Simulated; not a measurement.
**From PBEsol to G0W0: Ge3N4 (I-43d)**

Aim: the quasiparticle gap of Ge3N4 (I-43d), starting from PBEsol.

Calculated with an electronic-structure code; PBEsol, then G0W0 on it, plane waves, PAW.

## 1. The starting structure

It takes space group I-43d (No. 220, cubic). Conventional cell: a = 6.865 Å, b = 6.865 Å, c = 6.865 Å, α = 90.00°, β = 90.00°, γ = 90.00°. Nearest to Ge lie 4 N at 1.86 Å. N has 3 Ge at 1.86 Å nearest. Farther neighbours and most contacts between anions are not listed.

As a file:

```cif
data_structure
_symmetry_space_group_name_H-M 'P 1'
_symmetry_Int_Tables_number 1
_cell_length_a 5.9454
_cell_length_b 5.9454
_cell_length_c 5.9454
_cell_angle_alpha 109.471
_cell_angle_beta 109.471
_cell_angle_gamma 109.471
_cell_volume 161.78
loop_
_atom_site_label
_atom_site_type_symbol
_atom_site_fract_x
_atom_site_fract_y
_atom_site_fract_z
_atom_site_occupancy
Ge1 Ge 0.25000 0.12500 0.87500 1
Ge2 Ge 0.87500 0.25000 0.12500 1
Ge3 Ge 0.75000 0.37500 0.62500 1
Ge4 Ge 0.62500 0.75000 0.37500 1
Ge5 Ge 0.12500 0.87500 0.25000 1
Ge6 Ge 0.37500 0.62500 0.75000 1
N7 N 0.55520 0.55520 0.55520 1
N8 N 0.44480 0.50000 0.00000 1
N9 N 0.50000 0.00000 0.94480 1
N10 N 0.00000 0.44480 0.50000 1
N11 N 0.94480 0.50000 0.00000 1
N12 N 0.05520 0.05520 0.05520 1
N13 N 0.00000 0.94480 0.50000 1
N14 N 0.50000 0.00000 0.44480 1
```

The cell and positions come from the Crystallography Open Database and are kept as given unless a step says otherwise. This is not the form that Ge3N4 usually takes at ambient conditions. The default PAW set here is soft_2. Its files were made with PBE.

## 2. The PBEsol band structure

Levels along a band path and on the mesh show where this functional puts the band edges.

This step: DFT, PBEsol, plane waves, PAW.

Input file input.yaml:

```yaml
crystal:
  lattice:
    - [-3.4326, 3.4326, 3.4326]
    - [3.4326, -3.4326, 3.4326]
    - [3.4326, 3.4326, -3.4326]
  atoms:
    - { symbol: Ge, position: [0.25, 0.125, 0.875] }
    - { symbol: Ge, position: [0.875, 0.25, 0.125] }
    - { symbol: Ge, position: [0.75, 0.375, 0.625] }
    - { symbol: Ge, position: [0.625, 0.75, 0.375] }
    - { symbol: Ge, position: [0.125, 0.875, 0.25] }
    - { symbol: Ge, position: [0.375, 0.625, 0.75] }
    - { symbol: "N", position: [0.5552, 0.5552, 0.5552] }
    - { symbol: "N", position: [0.4448, 0.5, 0.0] }
    - { symbol: "N", position: [0.5, 0.0, 0.9448] }
    - { symbol: "N", position: [0.0, 0.4448, 0.5] }
    - { symbol: "N", position: [0.9448, 0.5, 0.0] }
    - { symbol: "N", position: [0.0552, 0.0552, 0.0552] }
    - { symbol: "N", position: [0.0, 0.9448, 0.5] }
    - { symbol: "N", position: [0.5, 0.0, 0.4448] }
kpoints:
  mp_grid: { grid: [6, 6, 6] }
  band_path:
    path:
      - [[0.0, 0.0, 0.0], [0.5, -0.5, 0.5], [0.0, 0.0, 0.5], [0.0, 0.0, 0.0], [0.25, 0.25, 0.25], [0.5, -0.5, 0.5]]
      - [[0.25, 0.25, 0.25], [0.0, 0.0, 0.5]]
    npoints: 10
hamiltonian:
  xc: pbesol
scf:
  occupations: { method: fermi_dirac, width: 0.02 }
  n_extra_bands: 8
output:
  eigenvalues: true
  write_density: true
  write_potential: true
  elf: true
  volumetric_format: npy
```

On the command line:

```
> dft run input.yaml --threads 3 --pin off --max-ram 92160MiB --backend cuda --events-out ev --progress --plain --runs-dir out --devices 1 --max-vram 13GiB
```

Numbers of over 12 decimals in the logs are rounded to 6 here.

Log:

```text
scf.n_extra_bands = 8 over 62 filled bands (N_el = 124.0): the run solves 70 bands
GPUs: using 1 of 1 available (devices: 1).
Engine: dft, x86_64-unknown-linux-gnu
Pseudopotentials: kind: paw
Pseudopotential: Ge, paw, valence charge 14, recommended cutoff 420 eV (normal), Ge.paw
Pseudopotential: N, paw, valence charge 5, recommended cutoff 420 eV (normal), N.paw
Functional definition: PBEsol
  exchange = pbesol_x
  correlation = pbesol_c
device memory: the entry about to start is reckoned to put 4.8 GiB on a device that reports 56.1 GiB free (of which the cap on the GPU budget leaves the run 13.0 GiB)
GPU FFT provider: cuFFT
GPU libraries: cuBLAS 13.8.2, cuFFT 12.4.0, cuSOLVER 12.3.4
Crystal: 14 atoms, lattice volume = 161.782 Å³
Basis set: ecut = 420 eV, 3103 PW (Γ)
Bands: 70, of which v1, the nominal top of the filled ones, is band 62 counted from 1 (61 counted from 0)
Symmetry: 24 space group operations
Space group: I-43d (ITA 220), of the structure as read, at distance tolerance 5.4e-5 Å
k-points: 16 of 216 (time reversal used)
Non-local potential: Ge, projectors of the file, l = 0: 2, l = 1: 2, l = 2: 3, l = 3: 1
Non-local potential: N, projectors of the file, l = 0: 2, l = 1: 2, l = 2: 1
PAW form: soft (Blöchl's): semilocal exchange-correlation on the pseudo side does not see the compensation charge
PAW frozen core: Ge, regenerated for the run's functional, and the local potential with it (the file was generated under x = pbe(κ = 0.804, μ = 0.219515), c = pbe(β = 0.066725))
PAW frozen core: N, regenerated for the run's functional, and the local potential with it (the file was generated under x = pbe(κ = 0.804, μ = 0.219515), c = pbe(β = 0.066725))
PAW one-centre angular grid: Ge, 590 points (default); XC on 64 Gauss nodes
PAW one-centre angular grid: N, 110 points (default); XC on 64 Gauss nodes
Initial density: superposition of atomic densities (neutral atoms: chi_scale 0, normalization atom), corrected by the library's trained network
Initial wavefunctions: pseudopotential atomic-orbital guess
GPU buffer pool allocated for 64000 grid points (all kernels)
GPU transforms: local potential and band sums: pruned to the plane-wave sphere, on 40×40×40
Functional: x = pbesol(κ = 0.804, μ = 0.123457), c = pbesol(β = 0.046)
SCF iter   1: F=—  HF=-28550.268419 eV  |F-HF|=—  |Δ(HF+E_count)|=         —  Δρ=1.10e-2  dr2=1.90e-1  ethr=1.77e-3  ⟨swp⟩=6.1  Hψ=4192  notcnv=0
preconditioner: auto → Resta (q_TF=auto, 2.610 Å⁻¹)  ε∞=3.6  [insulator: Δε(μ)=1.522 eV  Ē_g=20.087 eV  σ=0.020 eV  W_gap=1.00  n_scr=54 (ndim 8)  ℏωp=32.5 eV  f_vac=0.001  D(μ)=0.00/eV (n_scr^D=0)  ε∞_Penn≈3.6]
SCF iter   2: F=—  HF=-28550.207508 eV  |F-HF|=—  |Δ(HF+E_count)|=   6.09e-2  Δρ=1.61e-3  dr2=3.79e-3  ethr=1.53e-4  ⟨swp⟩=2.0  Hψ=1808  notcnv=0  defer=47
SCF iter   3: F=—  HF=-28550.206944 eV  |F-HF|=—  |Δ(HF+E_count)|=   5.64e-4  Δρ=7.89e-4  dr2=8.19e-4  ethr=3.06e-6  ⟨swp⟩=2.3  Hψ=1809  notcnv=0  defer=47
SCF iter   4: F=—  HF=-28550.207153 eV  |F-HF|=—  |Δ(HF+E_count)|=   2.09e-4  Δρ=3.32e-4  dr2=1.61e-4  ethr=6.60e-7  ⟨swp⟩=2.0  Hψ=2065  notcnv=0  defer=47
SCF iter   5: F=—  HF=-28550.206813 eV  |F-HF|=—  |Δ(HF+E_count)|=   3.39e-4  Δρ=5.80e-5  dr2=4.94e-6  ethr=1.29e-7  ⟨swp⟩=2.8  Hψ=2115  notcnv=0  defer=47
SCF iter   6: F=—  HF=-28550.206878 eV  |F-HF|=—  |Δ(HF+E_count)|=   6.50e-5  Δρ=9.17e-6  dr2=7.88e-8  ethr=8.06e-11  ⟨swp⟩=6.2  Hψ=3812  notcnv=0
SCF iter   7: F=-28550.206878 eV  HF=-28550.206878 eV  |F-HF|=4.25e-9  |Δ(HF+E_count)|=   5.58e-8  Δρ=1.48e-6  dr2=2.35e-9  ethr=6.35e-11  ⟨swp⟩=1.0  Hψ=3249  notcnv=0
SCF 1 converged in 7 iterations: F = -28550.206878 eV  dr2 = 2.35e-9
  greatest PAW one-centre occupation: 0.999 electrons in one spin orbital (limit 2), on the Ge atom at site 0 (counted from 0), in its partial waves of l = 2
device memory: the entry about to start is reckoned to put 3.8 GiB on a device that reports 50.5 GiB free (of which the cap on the GPU budget leaves the run 13.0 GiB)
NSCF: frozen V_eff on 62 k-points
SCF converged after 7 iterations
Free energy (F): -28550.206878 eV
Harris-Foulkes:  -28550.206878 eV  (|F-HF|=4.25e-9)
Internal energy: -28550.206878 eV  (E = F + TS)
E sigma→0 (E₀):  -28550.206878 eV
Fermi energy:    10.716639 eV
--- Per-component energies (eV) ---
  E_band       = -683.922268
  E_kinetic    = 1716.416794
  E_local      = -15101.968569  (includes V_loc(G=0)·N_el)
  E_nonlocal   = 2916.699995
  E_hartree    = 6428.633490
  E_xc         = -920.860883
  E_vxc        = -991.174053  (∫ρ·V_xc dr)
  E_paw        = -12883.924062  (= ΣΔE_a)
  E_vpaw       = -2081.164569  (= ΣTr[D̂ρ^β])
  E_aug_tail   = 0.001756  (compensation charges beyond the density's cutoff)
  E_ewald      = -10710.937807
  E_core_change = 5.732408  (= ΣΔE_core)
  E_smearing   = -0.000000  (= −TS)
  E_closure    = 0.000000  (closes the sum)
  Σ components = -28550.206878   (vs F -28550.206878, Δ=0.00e0)
--- Band table (eV; the first three rows and the last of 16) ---
  k-point 0: bands = [... 58 lower, 9.8064, 9.8064, 9.8064, 9.8436, 11.4696, 12.8111, 12.8111, 12.8111, ... 4 higher]
  k-point 1: bands = [... 58 lower, 9.3468, 9.6517, 9.8169, 9.8262, 12.1273, 12.8228, 12.9778, 13.1609, ... 4 higher]
  k-point 2: bands = [... 58 lower, 8.6277, 9.2691, 9.8426, 9.8656, 13.0740, 13.3777, 13.4229, 14.0435, ... 4 higher]
  k-point 15: bands = [... 58 lower, 8.3646, 8.3646, 8.7213, 8.7213, 14.8943, 14.8943, 14.8943, 14.8943, ... 4 higher]
```

Run time: 16 s. Hardware: 1 × NVIDIA H100 80GB HBM3 (shared by 6 runs) with 3 threads of AMD EPYC 7R13 (Zen 3), shared host; peak memory 0.96 GiB.

This step gave:

```
filled bands         : 62
gap                  : 1.588 eV
valence top at       : k = (0.000, 0.333, 0.333)
conduction bottom at : Γ
least direct gap     : 1.626 eV
```

Over mesh and path the gap is 1.588 eV, from k = (0.000, 0.333, 0.333) to k = Γ. The least direct gap found is 1.626 eV, at k = Γ.

Electronic bands along the path, in eV, zero at the top of the highest nominally filled band:

```
    point  band 59  band 60  band 61  band 62  band 63  band 64  band 65  band 66
        Γ    -0.07    -0.07    -0.07    -0.04     1.59     2.93     2.93     2.93
  halfway    -1.00    -0.64    -0.35    -0.35     3.24     3.54     3.77     4.29
        H    -1.52    -1.52    -1.16    -1.16     5.01     5.01     5.01     5.01
  halfway    -1.15    -1.15    -0.46    -0.46     4.18     4.18     4.64     4.64
        N    -1.02    -1.02    -0.01    -0.01     3.68     3.68     4.37     4.37
  halfway    -0.89    -0.41    -0.06    -0.03     2.75     3.15     3.29     3.67
        Γ    -0.07    -0.07    -0.07    -0.04     1.59     2.93     2.93     2.93
  halfway    -1.26    -0.26    -0.11    -0.11     3.08     3.45     3.45     3.86
        P    -0.44    -0.44    -0.44    -0.44     4.54     4.54     4.54     4.54
  halfway    -0.89    -0.89    -0.77    -0.13     4.17     4.17     4.90     4.90
        H    -1.52    -1.52    -1.16    -1.16     5.01     5.01     5.01     5.01
jump to P    -0.44    -0.44    -0.44    -0.44     4.54     4.54     4.54     4.54
  halfway    -0.85    -0.85    -0.12    -0.12     4.00     4.00     4.52     4.52
        N    -1.02    -1.02    -0.01    -0.01     3.68     3.68     4.37     4.37
```

Valence density in the ac plane of the conventional cell at fractional y = 0.000, with atoms of Ge and N within 0.2 Å of it. It is the smooth field of the valence electrons, not physical close to the nuclei.

Ten steps, logarithmic in the rise over the least value, from '_' (0 e/Å³) to '@' (36 e/Å³), each cell a mean:
```
==--::......::--==++==::__________..--
::....____....::--==--::..__________..
______________..::::::--::..__________
________________....--####==..________
__________________..++@@@@**..________
________________....--####==..________
______________..::::::----..__________
::....____....::--==--::..__________..
==--::......::--==++==::__________..--
++==--::....::--====--..__________::==
====--........::::--::..________..::--
----::..________....__________....::--
::..________________________..--++==::
..__________________________..++@@%%==
..__________________________..**@@%%==
::..________________________..--++==::
--::....________....__________....::--
====--..........::--::..________..::--
++==--::....::--====--..__________::==
```
Columns run along a (6.9 Å), rows up along c (6.9 Å), edges of the conventional cell, whose origin can differ from the input's. Atoms in or near the plane, at fractional coordinates: Ge at (0.88, 0.25), Ge at (0.62, 0.75), N at (0.03, 0.47), N at (0.47, 0.97), N at (0.03, 0.03), N at (0.47, 0.53).

ELF in the ac plane of the conventional cell at fractional y = 0.000, with atoms of Ge and N within 0.2 Å of it. It is the smooth field of the valence electrons, not physical close to the nuclei.

Values, 10 rows by 16 columns, each cell a mean:
```
0.77 0.69 0.50 0.27 0.27 0.58 0.77 0.53 0.68 0.73 0.40 0.14 0.06 0.11 0.48 0.78
0.30 0.22 0.12 0.09 0.12 0.25 0.46 0.59 0.53 0.30 0.18 0.22 0.19 0.08 0.08 0.21
0.05 0.04 0.03 0.03 0.04 0.06 0.13 0.26 0.25 0.07 0.05 0.17 0.23 0.12 0.04 0.04
0.45 0.34 0.18 0.13 0.17 0.36 0.58 0.67 0.65 0.43 0.24 0.22 0.16 0.07 0.14 0.35
0.71 0.72 0.59 0.29 0.28 0.58 0.75 0.46 0.68 0.77 0.42 0.11 0.05 0.16 0.58 0.81
0.51 0.68 0.71 0.35 0.24 0.39 0.65 0.73 0.80 0.63 0.22 0.06 0.10 0.27 0.63 0.77
0.59 0.52 0.33 0.16 0.10 0.10 0.17 0.28 0.27 0.12 0.06 0.15 0.22 0.19 0.23 0.46
0.29 0.19 0.07 0.04 0.03 0.03 0.03 0.05 0.04 0.04 0.08 0.20 0.22 0.06 0.05 0.18
0.68 0.64 0.46 0.22 0.14 0.15 0.28 0.42 0.42 0.21 0.07 0.12 0.20 0.23 0.34 0.58
0.46 0.66 0.72 0.36 0.26 0.46 0.70 0.67 0.79 0.72 0.30 0.06 0.07 0.27 0.67 0.78
```
Columns run along a (6.9 Å), rows up along c (6.9 Å), edges of the conventional cell, whose origin can differ from the input's. Atoms in or near the plane, at fractional coordinates: Ge at (0.88, 0.25), Ge at (0.62, 0.75), N at (0.03, 0.47), N at (0.47, 0.97), N at (0.03, 0.03), N at (0.47, 0.53).

(Continued in part 2 of 2.)

[Paths, hosts, dates, memory and timing lines, banners, echoed tables and standing remarks are left out of the program output.]

[Logs are printed without paths, hosts, clocks, repeated set-up lines and the standing remarks that a program may print on its own settings, such as how far it seeks lower states.]

[Runs of the session that timed out or met a known fault of the program may be left out.]

[Cells called generated may have been cut or substituted from an entry of the Crystallography Open Database or the Materials Project.]

[Hosts, paths, dates, database ids (printed as entryN), source tags and the programs' standing remarks are cut or masked in the printed files.]

[Where an RPA ε∞ is given, it is that of the G0W0 mesh and is not shown converged in it. Names of k-points follow the symmetry that the program found, which can be lower than the space group named. Band edges on a path are those of the sampled points; other points can move an edge, and change direct to indirect where valleys lie close.]

[Hybrid gaps are those of their k-mesh and are not shown converged in it.]
